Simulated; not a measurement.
**V_Ca in CaI2 (P-3m1), charge 0**

One charge state (0) of a vacancy in CaI2 (P-3m1), run in a cell of 54 host atoms with 1 Ca taken out.

Calculated with an electronic-structure code; plane-wave PAW DFT, PBEsol and PBEsol with spin-orbit coupling; relaxation and single points of a defect supercell.

Most raw output is cut from this account.

## Step 1: Set-up

The cell holds 53 atoms: 17 Ca and 36 I. Its edges and angles: a = 13.280 Å, b = 13.280 Å, c = 14.289 Å, α = 90.0°, β = 90.0°, γ = 120.0°. It derives from CaI2 (space group P-3m1). Nearest the centre at fractional (0.667, 0.667, 0.500): I47 at 3.11 Å, I33 at 3.11 Å, I51 at 3.11 Å, I29 at 3.11 Å, I52 at 3.11 Å, I27 at 3.11 Å, Ca16 at 4.43 Å, Ca46 at 4.43 Å.

Coordinates:

```xyz
53
Lattice="13.2795 0.0000 0.0000 -6.6398 11.5004 0.0000 0.0000 0.0000 14.2886" Properties=species:S:1:pos:R:3 pbc="T T T"
Ca    0.0000    0.0000    0.0000
I     0.0000    2.5556    1.7655
I     2.2133    1.2778    5.3788
Ca    0.0000    0.0000    7.1443
I     0.0000    2.5556    8.9098
I     2.2133    1.2778   12.5231
Ca   -2.2133    3.8335    0.0000
I    -2.2133    6.3891    1.7655
I     0.0000    5.1113    5.3788
Ca   -2.2133    3.8335    7.1443
I    -2.2133    6.3891    8.9098
I     0.0000    5.1113   12.5231
Ca   -4.4265    7.6669    0.0000
I    -4.4265   10.2226    1.7655
I    -2.2133    8.9448    5.3788
Ca   -4.4265    7.6669    7.1443
I    -4.4265   10.2226    8.9098
I    -2.2133    8.9448   12.5231
Ca    4.4265    0.0000    0.0000
I     4.4265    2.5556    1.7655
I     6.6398    1.2778    5.3788
Ca    4.4265    0.0000    7.1443
I     4.4265    2.5556    8.9098
I     6.6398    1.2778   12.5231
Ca    2.2133    3.8335    0.0000
I     2.2133    6.3891    1.7655
I     4.4265    5.1113    5.3788
Ca    2.2133    3.8335    7.1443
I     2.2133    6.3891    8.9098
I     4.4265    5.1113   12.5231
Ca    0.0000    7.6669    0.0000
I     0.0000   10.2226    1.7655
I     2.2133    8.9448    5.3788
Ca    0.0000    7.6669    7.1443
I     0.0000   10.2226    8.9098
I     2.2133    8.9448   12.5231
Ca    8.8530    0.0000    0.0000
I     8.8530    2.5556    1.7655
I    11.0663    1.2778    5.3788
Ca    8.8530    0.0000    7.1443
I     8.8530    2.5556    8.9098
I    11.0663    1.2778   12.5231
Ca    6.6398    3.8335    0.0000
I     6.6398    6.3891    1.7655
I     8.8530    5.1113    5.3788
Ca    6.6398    3.8335    7.1443
I     6.6398    6.3891    8.9098
I     8.8530    5.1113   12.5231
Ca    4.4265    7.6669    0.0000
I     4.4265   10.2226    1.7655
I     6.6398    8.9448    5.3788
I     4.4265   10.2226    8.9098
I     6.6398    8.9448   12.5231
```

The host's dielectric constants go in as inputs: (3.92, 3.92, 3.49) for the electrons alone, (6.75, 6.75, 4.08) with the ions, computed on the host (DFPT, PBEsol).

The cell's shortest repeat is 13.3 Å.

Spin is on, and the cell's moment is fixed at 2 μB.

## Step 2: Relaxation, PBEsol

Random displacements of about 0.05 Å break the site symmetry at the start, so that the relaxation can reach a distorted minimum if there is one. Forces are taken at the zone centre alone. The moment is locked at 2 μB to get this spin state; other moments, where tried, are runs of their own.

File q0_M2.relax/input.yaml:

```yaml
crystal:
  lattice:
    - [4.42650972, 3.0e-08, 0.0]
    - [-2.21325488, 3.83346985, 0.0]
    - [0.0, 0.0, 7.14429217]
  atoms:
    - { symbol: Ca, position: [0.0, 0.0, 0.0] }
    - { symbol: I, position: [0.333333, 0.666667, 0.24712] }
    - { symbol: I, position: [0.666667, 0.333333, 0.75288] }
  supercell: [3, 3, 2]
  defects: [{ vacancy: 51 }]
basis:
  ecutwfc: 420
  xc_grid: 2
hamiltonian:
  xc: pbesol
  pseudopotentials: { kind: paw, paw: { folder: soft_1 }, xc_functional: pbe }
kpoints:
  mp_grid: { grid: [1, 1, 1] }
magnetization:
  spin_polarized: true
  initial_magnetization: 2
  spin_locking: { lock_magnetization: hard }
scf:
  occupations: { method: fixed }
  max_iter: 100
output:
  forces: true
  charged_corrections:
    epsilon: [3.92, 3.92, 3.49]
    static_epsilon: [6.75, 6.75, 4.08]
    defect_position: [0.666667, 0.666667, 0.5]
relax:
  f_tol: 0.02
  max_steps: 60
  random_displacement: { amplitude: 0.05, seed: 358 }
checkpoint:
  write: "../q0_M2.relax.run"
  compress: false
  write_wavefunctions: true
  write_every: 100000
```

The run is started by

```console
> dft run input.yaml --threads 6 --pin off --max-ram 65945MiB --backend cuda --events-out ev --progress --plain --runs-dir out
```

It took 7 s on 1 × NVIDIA H100 80GB HBM3 with 6 threads of AMD EPYC 7R13 (Zen 3), shared host; peak memory 1.3 GiB.

Residual by cycle:

cycle, log10 residual and a bar from the least value:
```
        1        2.9 ##############################
       10        0.1 #######
       19       -0.3 ###
       28       -0.4 ##
       37       -0.5 ##
       46       -0.7 
       55       -0.6 #
       64       -0.7 #
       73       -0.4 ##
       82       -0.3 ####
       91       -0.2 ####
      100       -0.6 #
```

After 100 cycles the residual stands at 0.24, against 0.22 at cycle 51 and a least value of 0.033. The cap of 100 cycles in the input ended the loop.

The program's message: “Error: did not converge after 100 iterations: dr2 = 2.40e-1 (threshold 1.00e-5), under the density mixer `msr1`, which `scf.mixing.algorithm: auto` chose by the deck's other keys (a typed `msr1` with …”

## Step 3: Relaxing the atoms

Run again with a Fermi–Dirac width of 0.01 eV in place of fixed occupations.

q0_M2.relax_smeared/input.yaml, as its differences from q0_M2.relax/input.yaml of step 2:

```diff
@@ -24,3 +24,3 @@
 scf:
-  occupations: { method: fixed }
+  occupations: { method: fermi_dirac, width: 0.01 }
   max_iter: 100
@@ -37,3 +37,3 @@
 checkpoint:
-  write: "../q0_M2.relax.run"
+  write: "../q0_M2.relax_smeared.run"
   compress: false
```

Wall time 21 s (1 × NVIDIA H100 80GB HBM3 with 6 threads); peak memory 2.3 GiB.

Step by step:

```
step  energy less that of the first step (eV)  largest force component (eV/Å)
   1                                   0.0000                          0.4066
   2                                  -0.1787                          0.1788
   3                                  -0.2246                          0.0881
   4                                  -0.2484                          0.0756
   5                                  -0.2851                          0.0697
   6                                  -0.3375                          0.1477
   7                                  -0.3707                          0.1947
   8                                  -0.4013                          0.1105
   9                                  -0.3834                          0.1002
  10                                  -0.4179                          0.0287
  11                                  -0.4195                          0.0088
```

Relaxation step 9 was tried and not accepted.

The atoms that moved most (Å, from the sites as typed, ahead of the random displacement, the mean shift of all atoms taken out):

```
atom      dx      dy      dz  length
 I51  -0.350  -0.067   0.503   0.616
 I29   0.335   0.068  -0.489   0.597
 I27  -0.109   0.297   0.460   0.559
 I52   0.103  -0.290  -0.446   0.542
 I47   0.196  -0.123   0.335   0.408
 I33  -0.200   0.120  -0.321   0.397
Ca16  -0.061  -0.020   0.288   0.295
Ca46  -0.013   0.052   0.284   0.289
```

The largest force component ends at 0.0088 eV/Å, within the tolerance of 0.02 eV/Å. The energy fell by 0.42 eV, counted from the randomly displaced start.

Neighbours of the ideal centre at the end:

```
atom  distance (Å)
 I51         2.559
 I29         2.570
 I27         2.603
 I52         2.631
 I47         3.487
 I33         3.487
Ca16         4.374
Ca46         4.376
Ca34         4.388
Ca40         4.395
```

Among the atoms that came to bonding distance: I52–I51 3.30 Å (from 4.36); I27–I29 3.30 Å (from 4.36).

## Step 4: Single point

The energy is taken again at one point at (¼, ¼, ¼), on the same structure. This run also reports how far each state near the gap is spread, and the spin density at the nuclei.

The sampling is now one point at (¼, ¼, ¼).

File q0_M2.semi/input.yaml:

```yaml
crystal:
  checkpoint: "../q0_M2.relax_smeared.run"
  host: checkpoint
basis:
  ecutwfc: 420
  xc_grid: 2
hamiltonian:
  xc: pbesol
  pseudopotentials: { kind: paw, paw: { folder: soft_1 }, xc_functional: pbe }
kpoints:
  mp_grid: { grid: [1, 1, 1], shift: [0.25, 0.25, 0.25] }
magnetization:
  spin_polarized: true
  initial_magnetization: 2
  spin_locking: { lock_magnetization: hard }
scf:
  occupations: { method: fermi_dirac, width: 0.01 }
  max_iter: 100
output:
  forces: true
  charged_corrections:
    epsilon: [3.92, 3.92, 3.49]
    static_epsilon: [6.75, 6.75, 4.08]
    defect_position: [0.666667, 0.666667, 0.5]
  eigenvalues: true
  eigenstates: { localisation: true }
  populations: true
  efg: {}
  write_density: true
  write_potential: true
  volumetric_format: npy
checkpoint:
  read: "../q0_M2.relax_smeared.run"
  write: "../q0_M2.semi.run"
  compress: false
  write_wavefunctions: false
  write_every: 100000
```

Wall time 14 s (1 × NVIDIA H100 80GB HBM3 with 6 threads); peak memory 2.1 GiB.

Under PBEsol at one point at (¼, ¼, ¼) the largest force component on this structure is 0.04 eV/Å.

States next to the filling edge at the first k-point, on the run's own zero (eigenstates.tsv). The participation number counts the atoms that a state is spread over, of 53; bands count from 0.

```
spin  band  energy (eV)  occupation  participation  largest share on  share
down   384        3.563        1.00           28.8               I26   0.05
down   385        3.622        1.00           23.6               I47   0.10
down   386        3.692        1.00           18.1               I33   0.12
down   387        3.731        1.00           17.8               I33   0.13
down   388        3.929        1.00            4.5               I47   0.33
down   389        3.986        1.00            5.6               I33   0.30
down   390        4.371        0.00            5.6               I29   0.22
down   391        4.439        0.00            4.9               I52   0.23
down   392        7.578        0.00           20.9               Ca1   0.07
down   393        7.578        0.00           21.1              Ca31   0.07
down   394        7.688        0.00           15.6               Ca4   0.12
  up   386        3.661        1.00           26.0               I41   0.07
  up   387        3.710        1.00           17.6               I47   0.14
  up   388        3.811        1.00            8.9               I27   0.16
  up   389        3.873        1.00            9.8               I47   0.16
  up   390        3.904        1.00            8.6               I33   0.21
  up   391        3.996        1.00            6.2               I33   0.27
  up   392        7.577        0.00           21.6              Ca43   0.07
  up   393        7.577        0.00           20.9              Ca31   0.07
  up   394        7.679        0.00           16.1               Ca4   0.12
  up   395        7.700        0.00           16.8              Ca22   0.10
  up   396        7.818        0.00            7.2               Ca4   0.25
```

Under PBEsol at one point at (¼, ¼, ¼), the highest filled state is spin up, spread over 6 of 53 atoms, and the lowest empty one, 0.37 eV above it, is spin down, spread over 6 of 53 atoms.

Löwdin populations of the atoms near the centre, and their excess over far atoms of the same element, which can also hold differences between inequivalent host sites (the log counts sites from 0):

```
atom  distance from the centre (Å)  electrons  excess
 I51                          2.56     17.293  -0.301
 I29                          2.57     17.293  -0.301
 I27                          2.60     17.294  -0.301
 I52                          2.63     17.293  -0.301
 I47                          3.49     17.619   0.024
 I33                          3.49     17.619   0.024
Ca16                          4.37      8.477  -0.004
Ca46                          4.38      8.477  -0.004
```

The largest moments in the atoms' spheres: I52 0.33, I29 0.33, I51 0.33, I27 0.33, I33 0.02, I47 0.02 μB.

Isotropic hyperfine couplings from the contact spin densities (Fermi contact term with core polarisation, no dipolar part), the largest:

```
atom  isotope  distance from the centre (Å)  contact spin density (e/Å³)  A (MHz)
 I51     127I                          2.56                        0.920     61.4
 I29     127I                          2.57                        0.909     60.7
 I52     127I                          2.63                        0.866     57.8
 I27     127I                          2.60                        0.863     57.6
 I36     127I                          5.93                       0.0805      5.4
 I44     127I                          5.94                       0.0757      5.0
 I45     127I                          5.21                       0.0539      3.6
 I35     127I                          5.23                       0.0528      3.5
 I33     127I                          3.49                      -0.0445     -3.0
 I47     127I                          3.49                      -0.0436     -2.9
```

Spin density in the ab plane at fractional z = 0.500, through the centre, with atoms of Ca within 0.45 Å of it.

Ten even steps from '0' (-0.15 × 1e-2 e/Å³) to '9' (3.75 × 1e-2 e/Å³), each cell a mean:
```
0000000000000000000000000000000000000
0000000000000000000000000000122200000
0000000000000000000000000002564100000
0000000000000000000000000126751012210
0000000000000000000000000134201476200
0000000000000000000000000110026984100
0000000000000000000000000000145521000
0000000000000000000000000000121100000
0000000000000000012321000000000000000
0000000000000000257630000000000000000
0000000000000002598300221000000000000
0000000000000013541026531000000000000
0000000000000011100477410000000000000
0000000000000000002443100000000000000
0000000000000000011100000000000000000
0000000000000000000000000000000000000
0000000000000000000000000000000000000
0000000000000000000000000000000000000
0000000000000000000000000000000000000
0000000000000000000000000000000000000
0000000000000000000000000000000000000
0000000000000000000000000000000000000
0000000000000000000000000000000000000
0000000000000000000000000000000000000
```
Columns run along a (13.3 Å), rows up along b (13.3 Å). Atoms in or near the plane, at fractional coordinates: Ca at (0.01, 0.01), Ca at (0.00, 0.34), Ca at (0.99, 0.67), Ca at (0.34, 0.00), Ca at (0.32, 0.32), Ca at (0.34, 0.67), Ca at (0.67, 0.00), Ca at (0.67, 0.34).

Valence density in the ab plane at fractional z = 0.500, through the centre, with atoms of Ca within 0.45 Å of it. It is the smooth field of the valence electrons, not physical close to the nuclei.

Ten steps, logarithmic in the rise over the least value, from '0' (0.0 e/Å³) to '9' (6.4 e/Å³), each cell a mean:
```
8741111113799852111113689862111111478
4211111113566421111112566421222212345
1111111111221111121111111122333222211
1011111111111111111100001123332222221
1000111111111111111000000122222333221
2221111111111232110000000011123333211
7753111111146774200000000001122322235
9862111111489974111100000000111111378
8631111113688752122211000000000012589
4211111112455322233221100000000012455
1111111111111112333222111000000011221
1111111111001122332223221100001111111
1111111111111112222333221100011112111
2332111111111222122332212232111121111
8863111111246653112221246775311111136
9963111113689973111111479985211111479
8631111125899851111012588852111112589
4211111125776311111012455311111112456
1111111112221111111111111111111111111
1111111111111111111111111111111111111
1111111111111111111111111111111111111
3443111111111232111111111222111111111
8875211111146775211111135764210111136
9974111112589985111111479985211111269
```
Columns run along a (13.3 Å), rows up along b (13.3 Å). Atoms in or near the plane, at fractional coordinates: Ca at (0.01, 0.01), Ca at (0.00, 0.34), Ca at (0.99, 0.67), Ca at (0.34, 0.00), Ca at (0.32, 0.32), Ca at (0.34, 0.67), Ca at (0.67, 0.00), Ca at (0.67, 0.34).

Electrostatic potential energy in the ab plane at fractional z = 0.500, through the centre, with atoms of Ca within 0.45 Å of it. With pseudopotentials it is smooth inside the atoms' cores, unlike the true potential.

Ten even steps from '0' (-52 eV) to '9' (10 eV), each cell a mean:
```
1478999997400268999998510158999998741
7899999987656789999998656789999998877
9999999998889999999999889999999999999
9999999999999999999999999999999999999
9999999999999999999999999999999999999
8888999999998888899999999999999889999
4468999999875346899999999999999999986
0168999998720037899999999999999999741
1589999998511368999999999999999998620
7899999998767899999999999999999998766
9999999999899999989999999999999999889
9999999999999999999999999999999999999
9999999999999999999999999999999999999
8788999999999888999999998888899999999
3257899999875468899999875336899999985
0058999998510047999998730026899999730
1579999986100378999998621368999998620
7899999986435799999998767899999998766
9999999988889999999999999999999999889
9999999999999999999999999999999999999
9999999999999999999999999999999999999
8777899999998888999999999888999999999
2136899999875346899999986457899999986
0037899998620026899999740026899999850
```
Columns run along a (13.3 Å; values clipped at the 3rd and 97th percentile), rows up along b (13.3 Å). Atoms in or near the plane, at fractional coordinates: Ca at (0.01, 0.01), Ca at (0.00, 0.34), Ca at (0.99, 0.67), Ca at (0.34, 0.00), Ca at (0.32, 0.32), Ca at (0.34, 0.67), Ca at (0.67, 0.00), Ca at (0.67, 0.34).

[end of part 1 of 2]

[Logs are printed without paths, hosts, clocks, repeated set-up lines and the standing remarks that a program may print on its own settings, such as how far it seeks lower states.]

[Hosts, paths, dates, database ids (printed as entryN), source tags and the programs' standing remarks are cut or masked in the printed files.]

[A defect's name tells the site on which it was built; relaxed atoms can leave that site.]

[For some hosts the program warned that the k-mesh of the response run may be too coarse for force constants and the static dielectric constant; such warnings are not shown here.]
